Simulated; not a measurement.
```
! title: TlBr (Pm-3m) at temperature and pressure
! method: DFT PBE, scalar-relativistic, plane waves, PAW
! program: unnamed code
! settings of one run: cutoff 487.2 eV, 8×8×8 k-mesh, fixed occupations, highest temperature 500 K, 4×4×4 q-mesh
! cost: 8 runs, 31 min in all on 4 threads of Arm Neoverse V2, shared host (the runs of this entry)
! notes: The program’s warnings: thermal expansion settings.
! settings of these figures: PBE, 487.2 eV, k 8×8×8, q 4×4×4, 2 GPa
! free energy: -14228.9782 eV
! Fermi energy: 5.545 eV
! gap by band count: 1.778 eV
! electrons: 20
! symmetry operations: 48
! reached outside group: no
! pressure: 2.001 GPa
! gap on the k-mesh: 1.778 eV
! mean electrostatic potential: 3.207 eV
! energy per atom: -7114.4891 eV
! volume per atom: 30.65 Å³
! metallic on mesh: no
! direct gap on mesh: 1.778 eV
! VBM k: 0, 0, -0.5
! CBM k: 0, 0, -0.5
CELL_PARAMETERS angstrom
3.94302 0.00000 0.00000
0.00000 3.94302 0.00000
0.00000 0.00000 3.94302
ATOMIC_POSITIONS crystal
Tl 0.00000 0.00000 0.00000
Br 0.50000 0.50000 0.50000
```

[Logs are printed without paths, hosts, clocks, repeated set-up lines and the standing remarks that a program may print on its own settings, such as how far it seeks lower states.]

[Hosts, paths, dates, database ids (printed as entryN), source tags and the programs' standing remarks are cut or masked in the printed files.]

[A step with changed settings may run another functional than the one named; its input shows which.]
